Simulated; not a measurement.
# Meshes and cutoff for the phonons of KCl (Pm-3m)

Aim: how dense must the meshes and how high the cutoff be for the phonons of KCl (Pm-3m)?

Main program and level: unnamed code; DFT LDA, scalar-relativistic, plane waves, PAW; PAW set soft_1.

Most raw output is cut from this account.

## (1) Set-up

Symmetry: Pm-3m, No. 221, cubic system. The conventional cell has a = 3.637 Å, b = 3.637 Å, c = 3.637 Å, α = 90.00°, β = 90.00°, γ = 90.00°. K has 8 Cl at 3.15 Å nearest. Nearest to Cl lie 8 K at 3.15 Å. Farther neighbours and most contacts between anions are not listed.

As a file:

```cif
data_structure
_symmetry_space_group_name_H-M 'P 1'
_symmetry_Int_Tables_number 1
_cell_length_a 3.6368
_cell_length_b 3.6368
_cell_length_c 3.6368
_cell_angle_alpha 90.000
_cell_angle_beta 90.000
_cell_angle_gamma 90.000
_cell_volume 48.10
loop_
_atom_site_label
_atom_site_type_symbol
_atom_site_fract_x
_atom_site_fract_y
_atom_site_fract_z
_atom_site_occupancy
K1 K 0.00000 0.00000 0.00000 1
Cl2 Cl 0.50000 0.50000 0.50000 1
```

## (2) Tight relaxation

Phonons need a cell at rest on their own settings, so the relaxation is repeated with tight tolerances on forces and stress on the k mesh and occupations of the first response run.

The input, input.yaml:

```yaml
crystal:
  lattice:
    - [3.6368270008, 0.0, 0.0]
    - [0.0, 3.6368270008, 0.0]
    - [0.0, 0.0, 3.6368270008]
  atoms:
    - { symbol: K, position: [0.0, 0.0, 0.0] }
    - { symbol: Cl, position: [0.5, 0.5, 0.5] }
kpoints:
  mp_grid: { grid: [8, 8, 8] }
hamiltonian:
  xc: lda
  pseudopotentials: { kind: paw, paw: { folder: soft_1 }, xc_functional: pbe }
scf:
  occupations: { method: fixed }
output:
  forces: true
  stress: true
  eigenvalues: true
relax:
  adjacent_minimum: "off"
  f_tol: 0.001
  max_steps: 60
  cell: { stress_tol: 0.01 }
```

Run with:

```
> dft run input.yaml --threads 4 --pin off --max-ram 10240MiB --backend cpu --events-out ev --progress --plain --runs-dir out
```

Wall time 1.4 s (4 threads of Arm Neoverse V2, shared host); peak memory 0.28 GiB; 4.4 s of CPU time.

Little changed from the start: no atom moved by 0.005 Å and no cell edge by 0.1 %.

This step gave:

```
pressure           : -0.005261 GPa
gap on the k-mesh  : 5.121 eV
volume per atom    : 24.04 Å³
direct gap on mesh : 5.359 eV
```

The forces vanish by symmetry and the pressure is -0.005 GPa, within the tolerances set. The cell now holds 24.04 Å³/atom.

## (3) Phonons on a q mesh

Stability and thermal properties need the whole zone. Linear response on a 4×4×4 q mesh gives force constants as far as a supercell of that size would, and the tensors from the zone-centre run are typed in so that the long-range dipole term is interpolated apart.

The input, input.yaml:

```yaml
crystal:
  lattice:
    - [3.6364136643, 0.0, 0.0]
    - [0.0, 3.6364136643, 0.0]
    - [0.0, 0.0, 3.6364136643]
  atoms:
    - { symbol: K, position: [0.0, 0.0, 0.0] }
    - { symbol: Cl, position: [0.5, 0.5, 0.5] }
kpoints:
  mp_grid: { grid: [8, 8, 8] }
hamiltonian:
  xc: lda
  pseudopotentials: { kind: paw, paw: { folder: soft_1 }, xc_functional: pbe }
scf:
  occupations: { method: fixed }
output:
  eigenvalues: true
phonons:
  method: dfpt
  qmesh: [4, 4, 4]
  temperatures: { t_max: 1000, t_step: 50 }
  qpath:
    path:
      - [[0.0, 0.0, 0.0], [0.0, 0.5, 0.0], [0.5, 0.5, 0.0], [0.0, 0.0, 0.0], [0.5, 0.5, 0.5], [0.0, 0.5, 0.0]]
      - [[0.5, 0.5, 0.5], [0.5, 0.5, 0.0]]
    npoints: 10
  non_analytic_term:
    high_frequency_dielectric_tensor: [[2.825, 0.0, 0.0], [0.0, 2.825, 0.0], [0.0, 0.0, 2.825]]
    born_effective_charges:
      - { species: K, tensor: [[1.1838, 0.0, 0.0], [0.0, 1.1838, 0.0], [0.0, 0.0, 1.1838]] }
      - { species: Cl, tensor: [[-1.1838, 0.0, 0.0], [0.0, -1.1838, 0.0], [0.0, 0.0, -1.1838]] }
    source: "zone-centre run at this cell"
```

Wall time 67 s (4 threads); peak memory 0.67 GiB.

Numbers from this step:

```
sum-rule residual before enforcement                    : 1.35e-5 eV/Å²
lowest frequency on the path                            : 0 cm⁻¹
point group                                             : m-3m
highest frequency on the path or at a solved wavevector : 214 cm⁻¹
mean frequency                                          : 123.4 cm⁻¹
Debye temperature (second moment)                       : 238 K
logarithmic mean frequency                              : 117.8 cm⁻¹
highest optical mode at the zone centre (no LO-TO term) : 136.1 cm⁻¹
lowest optical zone-centre mode                         : 136.1 cm⁻¹
lowest mode on the q mesh (acoustic modes at Γ apart)   : 47.72 cm⁻¹
zero-point energy per atom                              : 22.94 meV
heat capacity at 300 K                                  : 24.18 J/(mol atoms K)
vibrational entropy at 300 K                            : 39.58 J/(mol atoms K)
```

Frequencies (cm⁻¹) solved at each irreducible wavevector; negative means imaginary. Frequencies by wavevector, by row:

```tsv
q in reciprocal lattice units	star	mode 1	mode 2	mode 3	mode 4	mode 5	mode 6
0 0 0	1	0	0	0	136.1	136.1	136.1
0 0 0.25	6	47.7	47.7	105	124.1	124.1	206.6
0 0 -0.5	3	87	87	96.3	96.3	171.8	177.6
0 0.25 0.25	12	59.8	86.3	113.6	122.3	153.7	175
0 0.25 -0.5	12	83.6	90.9	108.5	127.9	155.8	170.6
0 -0.5 -0.5	3	80.1	84.9	116.2	116.2	169.1	169.1
0.25 0.25 0.25	8	95	95	125.4	144.8	144.8	154.8
0.25 0.25 -0.5	12	106.6	109.3	122.9	130.1	147.9	164.7
0.25 -0.5 -0.5	6	107.8	121.1	121.1	128	162.4	162.4
-0.5 -0.5 -0.5	1	128.4	128.4	128.4	153.1	153.1	153.1
```

Interpolated from a 4×4×4 q mesh, with the LO-TO term (at Γ the limit along the path; where Γ stands inside the path, tables give the limit on arrival). Phonon branches along the path, in cm⁻¹:

```tsv
point	branch 1	branch 2	branch 3	branch 4	branch 5	branch 6
Γ	0	0	0	136	136	214
halfway	48	48	105	124	124	207
X	87	87	96	96	172	178
halfway	84	91	108	128	156	171
M	80	85	116	116	169	169
halfway	60	86	114	122	154	175
Γ	0	0	0	136	136	214
halfway	95	95	125	145	145	155
R	128	128	128	153	153	153
halfway	107	109	123	130	148	165
X	87	87	96	96	172	178
jump to R	128	128	128	153	153	153
halfway	108	121	121	128	162	162
M	80	85	116	116	169	169
```

Symmetry leaves 10 wavevectors to solve. The lowest mode among them, the acoustic zeros apart, lies at q = (0, 0, 0.25) and is real, 47.7 cm⁻¹.

## (4) Another q mesh, q mesh 2×2×2

The q mesh is changed to 2×2×2, to see how far the force constants must reach.

Edit input.yaml of step 3 so:

```diff
@@ -19,3 +19,3 @@
   method: dfpt
-  qmesh: [4, 4, 4]
+  qmesh: [2, 2, 2]
   temperatures: { t_max: 1000, t_step: 50 }
```

Elapsed: 14 s, on 4 threads; peak memory 0.46 GiB; 52 s of CPU time.

This step gave:

```
mean frequency                                        : 122.6 cm⁻¹
Debye temperature (second moment)                     : 237 K
logarithmic mean frequency                            : 116.8 cm⁻¹
lowest mode on the q mesh (acoustic modes at Γ apart) : 80.11 cm⁻¹
zero-point energy per atom                            : 22.79 meV
vibrational entropy at 300 K                          : 39.79 J/(mol atoms K)
```

Frequencies (cm⁻¹) solved at each irreducible wavevector; negative means imaginary. Frequencies by wavevector, by row:

```tsv
q in reciprocal lattice units	star	mode 1	mode 2	mode 3	mode 4	mode 5	mode 6
0 0 0	1	0	0	0	136.1	136.1	136.1
0 0 -0.5	3	87	87	96.3	96.3	171.8	177.6
0 -0.5 -0.5	3	80.1	84.9	116.2	116.2	169.1	169.1
-0.5 -0.5 -0.5	1	128.4	128.4	128.4	153.1	153.1	153.1
```

Interpolated from a 2×2×2 q mesh, rough between the solved points, with the LO-TO term (at Γ the limit along the path; where Γ stands inside the path, tables give the limit on arrival). Phonon branches along the path, in cm⁻¹:

```tsv
point	branch 1	branch 2	branch 3	branch 4	branch 5	branch 6
Γ	0	0	0	136	136	214
halfway	47	47	103	124	124	207
X	87	87	96	96	172	178
halfway	84	91	110	124	158	169
M	80	85	116	116	169	169
halfway	59	83	114	122	154	175
Γ	0	0	0	136	136	214
halfway	90	90	130	143	143	153
R	128	128	128	153	153	153
halfway	107	108	119	124	152	164
X	87	87	96	96	172	178
jump to R	128	128	128	153	153	153
halfway	107	120	120	124	163	163
M	80	85	116	116	169	169
```

The mean frequency is 122.6 cm⁻¹, -0.8 cm⁻¹ against the base run.

The highest branch reaches 214 cm⁻¹ on this path, at Γ. No branch goes imaginary on this path.

## (5) Another q mesh, k-mesh 9×9×9, q mesh 3×3×3

The q mesh is changed to 3×3×3, to see how far the force constants must reach; the k mesh is 9×9×9, against 8×8×8 in the base run, so that the q mesh divides it.

Edit input.yaml of step 4 so:

```diff
@@ -9,3 +9,3 @@
 kpoints:
-  mp_grid: { grid: [8, 8, 8] }
+  mp_grid: { grid: [9, 9, 9] }
 hamiltonian:
@@ -19,3 +19,3 @@
   method: dfpt
-  qmesh: [2, 2, 2]
+  qmesh: [3, 3, 3]
   temperatures: { t_max: 1000, t_step: 50 }
```

It took 31 s on 4 threads; peak memory 0.74 GiB; 2 min of CPU time.

The mean frequency is 123.2 cm⁻¹, -0.2 cm⁻¹ against the base run, whose k mesh differs too.

## (6) Another q mesh, k-mesh 12×12×12, q mesh 6×6×6

The q mesh is changed to 6×6×6, to see how far the force constants must reach; the k mesh is 12×12×12, against 8×8×8 in the base run, so that the q mesh divides it.

Edit input.yaml of step 5 so:

```diff
@@ -9,3 +9,3 @@
 kpoints:
-  mp_grid: { grid: [9, 9, 9] }
+  mp_grid: { grid: [12, 12, 12] }
 hamiltonian:
@@ -19,3 +19,3 @@
   method: dfpt
-  qmesh: [3, 3, 3]
+  qmesh: [6, 6, 6]
   temperatures: { t_max: 1000, t_step: 50 }
```

It took 9.3 min on 4 threads; peak memory 2.2 GiB.

The mean frequency is 123.4 cm⁻¹, +0.0 cm⁻¹ against the base run, whose k mesh differs too.

## (7) The series together

Times are for 4 threads of Arm Neoverse V2, shared host. Results by setting:

```tsv
no.	q mesh	k-mesh	mean frequency (cm⁻¹)	zero-point energy per atom (meV)	lowest frequency on the path (cm⁻¹)	time	memory (GiB)
1	2×2×2	8×8×8	122.6	22.79	0	14 s	0.46
2	3×3×3	9×9×9	123.2	22.92	0	31 s	0.74
3	6×6×6	12×12×12	123.4	22.95	0	9.3 min	2.2
```

The runs together. The phonon density of states by wavenumber; read off at these points; values in 1/cm⁻¹/cell:

```tsv
wavenumber (cm⁻¹)	2×2×2, 8×8×8	3×3×3, 9×9×9	6×6×6, 12×12×12
1.0	0	0	0
7.0	8.0e-5	8.0e-5	7.0e-5
13.0	3.9e-4	3.6e-4	3.5e-4
19.0	8.6e-4	7.7e-4	7.3e-4
25.0	0.00173	0.00157	0.00149
29.0	0.00243	0.00226	0.00219
35.0	0.00364	0.00337	0.00326
41.0	0.00516	0.00475	0.00459
47.0	0.00716	0.0066	0.00639
53.0	0.00963	0.00892	0.0087
59.0	0.0127	0.0118	0.0116
65.0	0.0166	0.0155	0.0152
71.0	0.0217	0.0205	0.0202
77.0	0.0296	0.0285	0.0281
81.0	0.0453	0.0442	0.0437
87.0	0.0434	0.0427	0.0427
93.0	0.0452	0.0447	0.0442
99.0	0.0493	0.0515	0.0511
105.0	0.0578	0.0586	0.0581
111.0	0.0663	0.0669	0.0648
115.0	0.0794	0.0784	0.0793
117.0	0.0699	0.0661	0.0659
121.0	0.0813	0.0707	0.0696
123.0	0.0809	0.0903	0.0988
129.0	0.0570	0.0652	0.0691
135.0	0.0578	0.0609	0.0619
139.0	0.0327	0.0306	0.0320
145.0	0.0311	0.0329	0.0368
151.0	0.0421	0.0467	0.0491
157.0	0.0661	0.0601	0.0559
163.0	0.0630	0.0598	0.0571
167.0	0.0716	0.0658	0.0662
169.0	0.0329	0.0640	0.0438
175.0	0.0172	0.0187	0.0193
181.0	0.0129	0.0133	0.0135
187.0	0.0101	0.0100	0.0101
191.0	0.00882	0.00866	0.00874
197.0	0.00709	0.00687	0.00695
203.0	0.00546	0.00517	0.00527
209.0	0.00356	0.00327	0.00337
215.0	0	0	0
```

The runs together, line C_V. The C_V by temperature; values in J/mol-atom/K:

```tsv
temperature (K)	2×2×2, 8×8×8	3×3×3, 9×9×9	6×6×6, 12×12×12
0	0	0	0
50	10.3	10.2	10.1
100	19.2	19.2	19.1
150	22.1	22.1	22.1
200	23.3	23.3	23.3
250	23.9	23.9	23.8
300	24.2	24.2	24.2
350	24.4	24.4	24.4
400	24.5	24.5	24.5
450	24.6	24.6	24.6
500	24.7	24.7	24.7
550	24.7	24.7	24.7
600	24.7	24.7	24.7
650	24.8	24.8	24.8
700	24.8	24.8	24.8
750	24.8	24.8	24.8
800	24.8	24.8	24.8
850	24.8	24.8	24.8
900	24.9	24.9	24.9
950	24.9	24.9	24.9
1000	24.9	24.9	24.9
```

## (8) Another k mesh, k-mesh 2×2×2, q mesh 2×2×2

The k mesh is changed to 2×2×2 on a small fixed q mesh, to find the coarsest that serves.

input.yaml, the sections that differ from step 6:

```yaml
kpoints:
  mp_grid: { grid: [2, 2, 2] }
phonons:
  method: dfpt
  dielectric: true
  rigid_motions: translations
  qmesh: [2, 2, 2]
  temperatures: { t_max: 1000, t_step: 50 }
  qpath:
    path:
      - [[0.0, 0.0, 0.0], [0.0, 0.5, 0.0], [0.5, 0.5, 0.0], [0.0, 0.0, 0.0], [0.5, 0.5, 0.5], [0.0, 0.5, 0.0]]
      - [[0.5, 0.5, 0.5], [0.5, 0.5, 0.0]]
    npoints: 10
# crystal, hamiltonian, scf, output: as in step 6
```

Run time: 5.2 s. Hardware: 4 threads; peak memory 0.35 GiB.

The run finished; it serves as a test, and its numbers are not taken as the result.

## (9) Another k mesh, k-mesh 4×4×4, q mesh 2×2×2

The k mesh is changed to 4×4×4 on a small fixed q mesh, to find the coarsest that serves.

Edit input.yaml of step 8 so:

```diff
@@ -9,3 +9,3 @@
 kpoints:
-  mp_grid: { grid: [2, 2, 2] }
+  mp_grid: { grid: [4, 4, 4] }
 hamiltonian:
```

Elapsed: 7.5 s, on 4 threads; peak memory 0.36 GiB.

The run finished; it serves as a test, and its numbers are not taken as the result.

## (10) Another k mesh, k-mesh 6×6×6, q mesh 2×2×2

The k mesh is changed to 6×6×6 on a small fixed q mesh, to find the coarsest that serves.

Edit input.yaml of step 9 so:

```diff
@@ -9,3 +9,3 @@
 kpoints:
-  mp_grid: { grid: [4, 4, 4] }
+  mp_grid: { grid: [6, 6, 6] }
 hamiltonian:
```

It took 11 s on 4 threads; peak memory 0.43 GiB.

Frequencies (cm⁻¹) solved at each irreducible wavevector; negative means imaginary. Frequencies by wavevector, by row:

```tsv
q in reciprocal lattice units	star	mode 1	mode 2	mode 3	mode 4	mode 5	mode 6
0 0 0	1	0	0	0	136	136	136
0 0 -0.5	3	87	87	96.3	96.3	171.8	177.6
0 -0.5 -0.5	3	80.1	84.8	116.2	116.2	169.1	169.1
-0.5 -0.5 -0.5	1	128.3	128.3	128.3	153.1	153.1	153.1
```

The highest optical mode at the zone centre (no LO-TO term) is 136.0 cm⁻¹, -0.0 cm⁻¹ against the base run.

## (11) Another k mesh, q mesh 2×2×2

The k mesh is changed to 8×8×8 on a small fixed q mesh, to find the coarsest that serves.

Edit input.yaml of step 10 so:

```diff
@@ -9,3 +9,3 @@
 kpoints:
-  mp_grid: { grid: [6, 6, 6] }
+  mp_grid: { grid: [8, 8, 8] }
 hamiltonian:
```

Elapsed: 19 s, on 4 threads; peak memory 0.49 GiB.

Frequencies (cm⁻¹) solved at each irreducible wavevector; negative means imaginary. Frequencies by wavevector, by row:

```tsv
q in reciprocal lattice units	star	mode 1	mode 2	mode 3	mode 4	mode 5	mode 6
0 0 0	1	0	0	0	136.1	136.1	136.1
0 0 -0.5	3	87	87	96.3	96.3	171.8	177.6
0 -0.5 -0.5	3	80.1	84.9	116.2	116.2	169.1	169.1
-0.5 -0.5 -0.5	1	128.4	128.4	128.4	153.1	153.1	153.1
```

The highest optical mode at the zone centre (no LO-TO term) is 136.1 cm⁻¹, +0.0 cm⁻¹ against the base run.

## (12) Another k mesh, k-mesh 12×12×12, q mesh 2×2×2

The k mesh is changed to 12×12×12 on a small fixed q mesh, to find the coarsest that serves.

Edit input.yaml of step 11 so:

```diff
@@ -9,3 +9,3 @@
 kpoints:
-  mp_grid: { grid: [8, 8, 8] }
+  mp_grid: { grid: [12, 12, 12] }
 hamiltonian:
```

It took 40 s on 4 threads; peak memory 0.78 GiB; 2.5 min of CPU time.

The highest optical mode at the zone centre (no LO-TO term) is 136.1 cm⁻¹, +0.0 cm⁻¹ against the base run.

## (13) Side by side

Times are for 4 threads of Arm Neoverse V2, shared host. Results by setting:

```tsv
no.	k-mesh	lowest mode on the q mesh (acoustic modes at Γ apart) (cm⁻¹)	highest frequency on the path or at a solved wavevector (cm⁻¹)	time	memory (GiB)
1	6×6×6	80.09	213.9	11 s	0.43
2	8×8×8	80.11	214	19 s	0.49
3	12×12×12	80.11	214.1	40 s	0.78
```

(Part 1 of 2 ends here.)

[Logs are printed without paths, hosts, clocks, repeated set-up lines and the standing remarks that a program may print on its own settings, such as how far it seeks lower states.]

[Hosts, paths, dates, database ids (printed as entryN), source tags and the programs' standing remarks are cut or masked in the printed files.]
